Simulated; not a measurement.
# ZrN (Fm-3m): electron–phonon coupling and resistivity

Aim: how strongly do electrons couple to phonons in ZrN (Fm-3m), and what resistivity does that give?

Method: DFT PBE, scalar-relativistic, plane waves, PAW; PAW set soft_1.

## 1. The structure

The structure is cubic, space group Fm-3m (No. 225). The conventional cell has a = 4.600 Å, b = 4.600 Å, c = 4.600 Å, α = 90.00°, β = 90.00°, γ = 90.00°. Nearest to Zr lie 6 N at 2.30 Å. Nearest to N lie 6 Zr at 2.30 Å. Farther neighbours and most contacts between anions are not listed.

## 2. Relaxing cell and atoms

The structure is brought to rest under this functional.

input.yaml

```yaml
crystal:
  lattice:
    - [0.0, 2.3, 2.3]
    - [2.3, 0.0, 2.3]
    - [2.3, 2.3, 0.0]
  atoms:
    - { symbol: Zr, position: [0.5, 0.5, 0.5] }
    - { symbol: "N", position: [0.0, 0.0, 0.0] }
kpoints:
  mp_grid: { grid: [12, 12, 12] }
hamiltonian:
  xc: pbe
  pseudopotentials: { kind: paw, paw: { folder: soft_1 } }
scf:
  occupations: { method: gaussian, width: 0.1 }
output:
  forces: true
  stress: true
  eigenvalues: true
relax:
  adjacent_minimum: "off"
  f_tol: 0.005
  max_steps: 80
  cell: { stress_tol: 0.05 }
```

Launch:

```
dft run input.yaml --threads 8 --pin off --max-ram 20480MiB --backend cpu --events-out ev --progress --plain --runs-dir out
```

Numbers of over 12 decimals in the logs are rounded to 6 here.

The log of the run:

```text
Engine: dft, aarch64-unknown-linux-gnu
Pseudopotentials: kind: paw
Pseudopotential: Zr, paw, valence charge 12, recommended cutoff 420 eV (normal), soft_1/Zr.paw
Pseudopotential: N, paw, valence charge 5, recommended cutoff 420 eV (normal), soft_1/N.paw
Functional definition: PBE
  parameter kappa = 0.804
  parameter beta = 0.066725
  exchange = pbe_x(kappa = kappa, mu = beta*pi^2/3)
  correlation = pbe_c(beta = beta)
Crystal: 2 atoms, lattice volume = 24.334 Å³
Basis set: ecut = 420 eV, 531 PW (Γ), exchange–correlation on 48×48×48 points (8 copies of the dense FFT grid, shifted against one another)
Bands: 13, of which v1, the nominal top of the filled ones, is band 9 counted from 1 (8 counted from 0)
Symmetry: 48 space group operations
Space group: Fm-3m (ITA 225), of the structure as read, at distance tolerance 2.9e-5 Å
k-points: 72 of 1728
Non-local potential: Zr, projectors of the file, l = 0: 3, l = 1: 2, l = 2: 2, l = 3: 1
Non-local potential: N, projectors of the file, l = 0: 2, l = 1: 2, l = 2: 1
PAW form: soft (Blöchl's): semilocal exchange-correlation on the pseudo side does not see the compensation charge
PAW one-centre angular grid: Zr, 590 points (default); XC on 64 Gauss nodes
PAW one-centre angular grid: N, 110 points (default); XC on 64 Gauss nodes
Initial density: superposition of atomic densities (chi_scale 0.1, normalization cell, long waves kept (reshape's long-wave potential 0.00 eV rms))
Initial wavefunctions: pseudopotential atomic-orbital guess
Functional: x = pbe(κ = 0.804, μ = 0.219515), c = pbe(β = 0.066725)
SCF iter   1: F=—  HF=-4571.426548 eV  |F-HF|=—  |Δ(HF+E_count)|=         —  Δρ=4.32e-2  dr2=5.67e-1  ethr=3.10e-3  ⟨swp⟩=5.0  Hψ=4628  notcnv=0
preconditioner: auto → none  [metal: Δε(μ)=0.046 eV  Ē_g=18.916 eV  σ=0.100 eV  W_gap=0.25  n_scr=8 (ndim 8)  ℏωp=29.2 eV  f_vac=0.000  D(μ)=0.39/eV (n_scr^D=0)  sad-step TF]
SCF iter   2: F=—  HF=-4571.390739 eV  |F-HF|=—  |Δ(HF+E_count)|=   3.58e-2  Δρ=2.98e-2  dr2=2.84e-1  ethr=3.10e-3  ⟨swp⟩=1.0  Hψ=1512  notcnv=0
SCF iter   3: F=—  HF=-4571.341969 eV  |F-HF|=—  |Δ(HF+E_count)|=   4.88e-2  Δρ=1.79e-3  dr2=2.42e-4  ethr=1.67e-3  ⟨swp⟩=2.0  Hψ=1453  notcnv=0
SCF iter   4: F=—  HF=-4571.342348 eV  |F-HF|=—  |Δ(HF+E_count)|=   3.79e-4  Δρ=3.97e-4  dr2=3.85e-5  ethr=1.42e-6  ⟨swp⟩=2.0  Hψ=1769  notcnv=0  defer=5
SCF iter   5: F=—  HF=-4571.342342 eV  |F-HF|=—  |Δ(HF+E_count)|=   6.56e-6  Δρ=5.37e-5  dr2=1.71e-7  ethr=2.27e-7  ⟨swp⟩=2.1  Hψ=1482  notcnv=0  defer=18
SCF iter   6: F=-4571.342342 eV  HF=-4571.342342 eV  |F-HF|=4.35e-9  |Δ(HF+E_count)|=   2.48e-7  Δρ=8.06e-6  dr2=9.75e-9  ethr=5.88e-10  ⟨swp⟩=6.3  Hψ=4437  notcnv=0
SCF 1 converged in 6 iterations: F = -4571.342342 eV  dr2 = 9.75e-9
  greatest PAW one-centre occupation: 0.997 electrons in one spin orbital (limit 2), on the Zr atom at site 0 (counted from 0), in its partial waves of l = 0
relax step   1: F+E_penalty+E_count = -4571.34234178 eV  Δ(F+E_penalty+E_count) = +0.000e0 eV  max|allowed force component| = 2.163e-29 eV/Å  Δτ_max = 0.0000 Å  P = -0.857 GPa  Ω = 24.334 Å³  (6 SCF iters, dr2 threshold 1.00e-7 eV, accepted)
Crystal: 2 atoms, lattice volume = 24.197 Å³
Basis set: ecut = 420 eV, 459 PW (Γ), exchange–correlation on 48×48×48 points (8 copies of the dense FFT grid, shifted against one another)
Initial density: handed on by an earlier stage of this run
Initial wavefunctions: those handed on with the density
iter 1 solved again at ethr=1.12e-6 eV; its pass at ethr=3.10e-3 eV (dr2=1.91e-4 eV) is discarded
SCF iter   1: F=—  HF=-4571.342692 eV  |F-HF|=—  |Δ(HF+E_count)|=         —  Δρ=8.13e-4  dr2=1.77e-4  ethr=1.12e-6  ⟨swp⟩=1.2  Hψ=5126  notcnv=0
preconditioner: auto → none  [insulator: Δε(μ)=0.160 eV  Ē_g=18.831 eV  σ=0.100 eV  W_gap=0.74  n_scr=8 (ndim 8)  ℏωp=29.2 eV  f_vac=0.000  D(μ)=0.21/eV (n_scr^D=0)  ε∞_Penn≈3.4]
SCF iter   2: F=—  HF=-4571.342653 eV  |F-HF|=—  |Δ(HF+E_count)|=   3.97e-5  Δρ=2.11e-4  dr2=1.47e-5  ethr=1.04e-6  ⟨swp⟩=2.1  Hψ=1105  notcnv=0
SCF iter   3: F=—  HF=-4571.342650 eV  |F-HF|=—  |Δ(HF+E_count)|=   2.88e-6  Δρ=3.95e-5  dr2=3.12e-7  ethr=8.66e-8  ⟨swp⟩=2.1  Hψ=1117  notcnv=0
iter 4 did not close the SCF: its close was put off for the readings that it lacked (scf_convergence_deferred on its scf_iter line)
SCF iter   4: F=-4571.342650 eV  HF=-4571.342650 eV  |F-HF|=1.27e-9  |Δ(HF+E_count)|=   1.95e-8  Δρ=5.71e-6  dr2=4.01e-9  ethr=1.84e-9  ⟨swp⟩=2.3  Hψ=1414  notcnv=0
iter 5 did not close the SCF: its close was put off for the readings that it lacked (scf_convergence_deferred on its scf_iter line)
SCF iter   5: F=-4571.342650 eV  HF=-4571.342650 eV  |F-HF|=2.91e-11  |Δ(HF+E_count)|=   1.72e-9  Δρ=5.28e-7  dr2=2.54e-11  ethr=2.36e-11  ⟨swp⟩=2.3  Hψ=1510  notcnv=0
SCF iter   6: F=-4571.342650 eV  HF=-4571.342650 eV  |F-HF|=0.00e0  |Δ(HF+E_count)|=  3.37e-11  Δρ=5.44e-8  dr2=5.10e-13  ethr=1.00e-12  ⟨swp⟩=1.0  Hψ=2160  notcnv=0
SCF 2 converged in 6 iterations: F = -4571.342650 eV  dr2 = 5.10e-13
relax step   2: F+E_penalty+E_count = -4571.34264989 eV  Δ(F+E_penalty+E_count) = -3.081e-4 eV  max|allowed force component| = 6.541e-30 eV/Å  Δτ_max = 0.0000 Å  P = +0.562 GPa  Ω = 24.197 Å³  energy of the carried Pulay correction = +1.783e-4 eV  (6 SCF iters, dr2 threshold 2.00e-7 eV, accepted)
Crystal: 2 atoms, lattice volume = 24.251 Å³
iter 1 solved again at ethr=1.81e-7 eV; its pass at ethr=3.10e-3 eV (dr2=3.07e-5 eV) is discarded
SCF iter   1: F=—  HF=-4571.342682 eV  |F-HF|=—  |Δ(HF+E_count)|=         —  Δρ=3.25e-4  dr2=2.84e-5  ethr=1.81e-7  ⟨swp⟩=1.2  Hψ=5123  notcnv=0
preconditioner: auto → none  [insulator: Δε(μ)=0.160 eV  Ē_g=18.814 eV  σ=0.100 eV  W_gap=0.74  n_scr=8 (ndim 8)  ℏωp=29.2 eV  f_vac=0.000  D(μ)=0.21/eV (n_scr^D=0)  ε∞_Penn≈3.4]
SCF iter   2: F=—  HF=-4571.342674 eV  |F-HF|=—  |Δ(HF+E_count)|=   8.17e-6  Δρ=8.45e-5  dr2=2.37e-6  ethr=1.67e-7  ⟨swp⟩=2.1  Hψ=1111  notcnv=0
iter 3 did not close the SCF: its close was put off for the readings that it lacked (scf_convergence_deferred on its scf_iter line)
SCF iter   3: F=-4571.342674 eV  HF=-4571.342674 eV  |F-HF|=1.56e-8  |Δ(HF+E_count)|=   4.67e-7  Δρ=1.56e-5  dr2=4.91e-8  ethr=1.39e-8  ⟨swp⟩=2.1  Hψ=1123  notcnv=0
iter 4 did not close the SCF: its close was put off for the readings that it lacked (scf_convergence_deferred on its scf_iter line)
SCF iter   4: F=-4571.342674 eV  HF=-4571.342674 eV  |F-HF|=1.76e-10  |Δ(HF+E_count)|=   2.54e-9  Δρ=2.30e-6  dr2=6.78e-10  ethr=2.89e-10  ⟨swp⟩=2.3  Hψ=1421  notcnv=0
iter 5 did not close the SCF: its close was put off for the readings that it lacked (scf_convergence_deferred on its scf_iter line)
SCF iter   5: F=-4571.342674 eV  HF=-4571.342674 eV  |F-HF|=5.46e-12  |Δ(HF+E_count)|=  2.64e-10  Δρ=2.12e-7  dr2=4.18e-12  ethr=3.99e-12  ⟨swp⟩=2.3  Hψ=1501  notcnv=0
SCF iter   6: F=-4571.342674 eV  HF=-4571.342674 eV  |F-HF|=9.09e-13  |Δ(HF+E_count)|=  6.37e-12  Δρ=2.02e-8  dr2=6.98e-14  ethr=1.00e-12  ⟨swp⟩=1.0  Hψ=2160  notcnv=0
SCF 3 converged in 6 iterations: F = -4571.342674 eV  dr2 = 6.98e-14
relax step   3: F+E_penalty+E_count = -4571.34267385 eV  Δ(F+E_penalty+E_count) = -2.396e-5 eV  max|allowed force component| = 8.809e-30 eV/Å  Δτ_max = 0.0000 Å  P = -0.003 GPa  Ω = 24.251 Å³  energy of the carried Pulay correction = +1.078e-4 eV  (6 SCF iters, dr2 threshold 2.00e-7 eV, accepted)
Initial wavefunctions: pseudopotential atomic-orbital guess (no wavefunctions were taken with the density)
iter 1 solved again at ethr=1.70e-8 eV; its pass at ethr=3.10e-3 eV (dr2=2.88e-6 eV) is discarded
SCF iter   1: F=—  HF=-4571.342560 eV  |F-HF|=—  |Δ(HF+E_count)|=         —  Δρ=1.34e-5  dr2=6.56e-9  ethr=1.70e-8  ⟨swp⟩=3.0  Hψ=7649  notcnv=0
preconditioner: auto → none  [insulator: Δε(μ)=0.160 eV  Ē_g=18.815 eV  σ=0.100 eV  W_gap=0.74  n_scr=8 (ndim 8)  ℏωp=29.2 eV  f_vac=0.000  D(μ)=0.21/eV (n_scr^D=0)  ε∞_Penn≈3.4]
SCF iter   2: F=—  HF=-4571.342558 eV  |F-HF|=—  |Δ(HF+E_count)|=   2.06e-6  Δρ=6.41e-6  dr2=1.10e-9  ethr=3.86e-11  ⟨swp⟩=2.0  Hψ=1443  notcnv=0
SCF iter   3: F=—  HF=-4571.342558 eV  |F-HF|=—  |Δ(HF+E_count)|=   4.38e-9  Δρ=1.06e-6  dr2=3.15e-11  ethr=6.50e-12  ⟨swp⟩=2.0  Hψ=1258  notcnv=0
iter 4 did not close the SCF: its close was put off for the readings that it lacked (scf_convergence_deferred on its scf_iter line)
SCF iter   4: F=-4571.342558 eV  HF=-4571.342558 eV  |F-HF|=9.09e-13  |Δ(HF+E_count)|=  1.34e-10  Δρ=8.83e-8  dr2=6.89e-13  ethr=1.00e-12  ⟨swp⟩=2.0  Hψ=1266  notcnv=0
iter 5 did not close the SCF: its close was put off for the readings that it lacked (scf_convergence_deferred on its scf_iter line)
SCF iter   5: F=-4571.342558 eV  HF=-4571.342558 eV  |F-HF|=2.73e-12  |Δ(HF+E_count)|=    0.00e0  Δρ=1.92e-8  dr2=4.08e-14  ethr=1.00e-12  ⟨swp⟩=1.0  Hψ=936  notcnv=0
iter 6 did not close the SCF: its close was put off for the readings that it lacked (scf_convergence_deferred on its scf_iter line)
SCF iter   6: F=-4571.342558 eV  HF=-4571.342558 eV  |F-HF|=9.09e-13  |Δ(HF+E_count)|=  9.09e-13  Δρ=1.64e-9  dr2=3.02e-16  ethr=1.00e-12  ⟨swp⟩=1.0  Hψ=936  notcnv=0
iter 7 did not close the SCF: its close was put off for the readings that it lacked (scf_convergence_deferred on its scf_iter line)
SCF iter   7: F=-4571.342558 eV  HF=-4571.342558 eV  |F-HF|=1.82e-12  |Δ(HF+E_count)|=  9.09e-13  Δρ=8.53e-10  dr2=5.61e-17  ethr=1.00e-12  ⟨swp⟩=1.0  Hψ=936  notcnv=0
SCF iter   8: F=-4571.342558 eV  HF=-4571.342558 eV  |F-HF|=1.82e-12  |Δ(HF+E_count)|=    0.00e0  Δρ=1.72e-10  dr2=2.71e-18  ethr=1.00e-12  ⟨swp⟩=2.0  Hψ=2238  notcnv=0
SCF 4 converged in 8 iterations: F = -4571.342558 eV  dr2 = 2.71e-18
relax step   4: F+E_penalty+E_count = -4571.34255822 eV  Δ(F+E_penalty+E_count) = +1.156e-4 eV  max|allowed force component| = 7.067e-30 eV/Å  Δτ_max = 0.0000 Å  P = -0.010 GPa  Ω = 24.251 Å³  stress off target by 1.05e-2 GPa  SCF on the basis re-selected at this cell (its energy is not comparable with the rows above)  (8 SCF iters)
basis re-selected at this cell: Δ(F+E_penalty+E_count) = +1.156e-4 eV, ΔP = -0.007 GPa vs the last step (what re-selecting the basis moved, of the pressure what is left beyond the Pulay correction that the steps carried, after the strain that the cell walked since its last selection, with what the two solves' SCF thresholds leave and, on support functions, any second-order correction that the steps lacked; it is no m [...]
SCF converged after 8 iterations
Free energy (F): -4571.342558 eV
Harris-Foulkes:  -4571.342558 eV  (|F-HF|=1.82e-12)
Internal energy: -4571.341497 eV  (E = F + TS)
E sigma→0 (E₀):  -4571.342028 eV
Entropy (-TS):   -0.001061 eV (-0.531 meV/atom)
Fermi energy:    17.520395 eV
--- Per-component energies (eV) ---
  E_band       = -28.552008
  E_kinetic    = 447.284329
  E_local      = -591.246338  (includes V_loc(G=0)·N_el)
  E_nonlocal   = 108.264663
  E_hartree    = 191.087465
  E_xc         = -216.278943
  E_vxc        = -261.058526  (∫ρ·V_xc dr)
  E_paw        = -3091.392886  (= ΣΔE_a)
  E_vpaw       = -113.971936  (= ΣTr[D̂ρ^β])
  E_aug_tail   = 0.000870  (compensation charges beyond the density's cutoff)
  E_ewald      = -1419.060657
  E_smearing   = -0.001061  (= −TS)
  E_closure    = -0.000000  (closes the sum)
  Σ components = -4571.342558   (vs F -4571.342558, Δ=0.00e0)
--- Forces (eV/Å), atoms counted from 1 ---
  atom   1  Zr     0.00000000     0.00000000     0.00000000
  atom   2  N     -0.00000000     0.00000000    -0.00000000
  max |Σ_I F_I| component: 1.32e-29 eV/Å
--- Stress (GPa, compression-positive) ---
       -0.010498      -0.000000      -0.000000
       -0.000000      -0.010498       0.000000
       -0.000000       0.000000      -0.010498
  P = ⅓ Tr σ = -0.0105 GPa (-0.105 kbar)
--- Band table (eV; the first three rows and the last of 72) ---
  k-point 0: bands = [... 5 lower, 14.8810, 14.8810, 14.8810, 17.1309, 17.1309, 17.1309, 19.0966, 19.0966]
  k-point 1: bands = [... 5 lower, 14.3028, 14.4891, 14.4891, 17.3267, 17.3376, 17.3376, 19.5988, 19.5988]
  k-point 2: bands = [... 5 lower, 13.1396, 13.7140, 13.7140, 17.6676, 17.8532, 17.8532, 20.7775, 20.7775]
  k-point 71: bands = [... 5 lower, 12.1203, 12.7914, 12.7914, 18.5404, 18.5404, 22.0246, 22.0879, 23.3927]
--- Relaxed structure (3 steps of the walk, 3 accepted, 1 SCFs on fresh bases) ---
  F+E_penalty+E_count = -4571.34255822 eV   max|allowed force component| = 7.067e-30 eV/Å   (the final SCF, on the basis selected at the relaxed cell)
  cell:  # Å, volume = 24.2508 Å³
    - [0, 2.297375, 2.297375]
    - [2.297375, 0, 2.297375]
    - [2.297375, 2.297375, 0]
  atoms:
    - { symbol: Zr, position: [0.5, 0.5, 0.5] }
    - { symbol: N, position: [0, 0, 0] }
```

Elapsed: 1.3 s, on 8 threads of Arm Neoverse V1, shared host; peak memory 0.32 GiB; 7.3 s of CPU time.

This run has no spin polarisation although its electron count is odd.

The steps of the relaxation:

| step | energy less that of the first step (eV) | largest force component (eV/Å) | pressure (GPa) | volume (Å³) |
| --- | --- | --- | --- | --- |
| 1 | 0.0000 | 0.0000 | -0.86 | 24.33 |
| 2 | -0.0003 | 0.0000 | 0.56 | 24.20 |
| 3 | -0.0003 | 0.0000 | 0.00 | 24.25 |
| 4* | -0.0002 | 0.0000 | -0.01 | 24.25 |

Relaxation steps marked * repeat the geometry before them on a plane-wave basis chosen anew for their cell, so energy and pressure can jump there.

Forces are held to the 48 operations that the run works with; a distortion that breaks them can't arise in this run.

| conventional cell, symmetrised | before | after | change |
| --- | --- | --- | --- |
| a (Å) | 4.600 | 4.595 | -0.1 % |
| b (Å) | 4.600 | 4.595 | -0.1 % |
| c (Å) | 4.600 | 4.595 | -0.1 % |
| volume (Å³/atom) | 12.17 | 12.13 | -0.3 % |

The relaxed structure:

```xyz
2
Lattice="0.0000 2.2974 2.2974 2.2974 0.0000 2.2974 2.2974 2.2974 0.0000" Properties=species:S:1:pos:R:3 pbc="T T T"
Zr    2.2974    2.2974    2.2974
N     0.0000    0.0000    0.0000
```

This step gave:

| Item | Value |
| --- | --- |
| pressure | -0.01050 GPa |
| volume per atom | 12.13 Å³/atom |
| metallic on mesh | yes |
| gap on the k-mesh | 0 eV |

The largest force is now zero by symmetry and the largest stress component 0.010 GPa, small enough for phonons.

(Part 1 of 3 ends here.)

[Logs are printed without paths, hosts, clocks, repeated set-up lines and the standing remarks that a program may print on its own settings, such as how far it seeks lower states.]

[Hosts, paths, dates, database ids (printed as entryN), source tags and the programs' standing remarks are cut or masked in the printed files.]
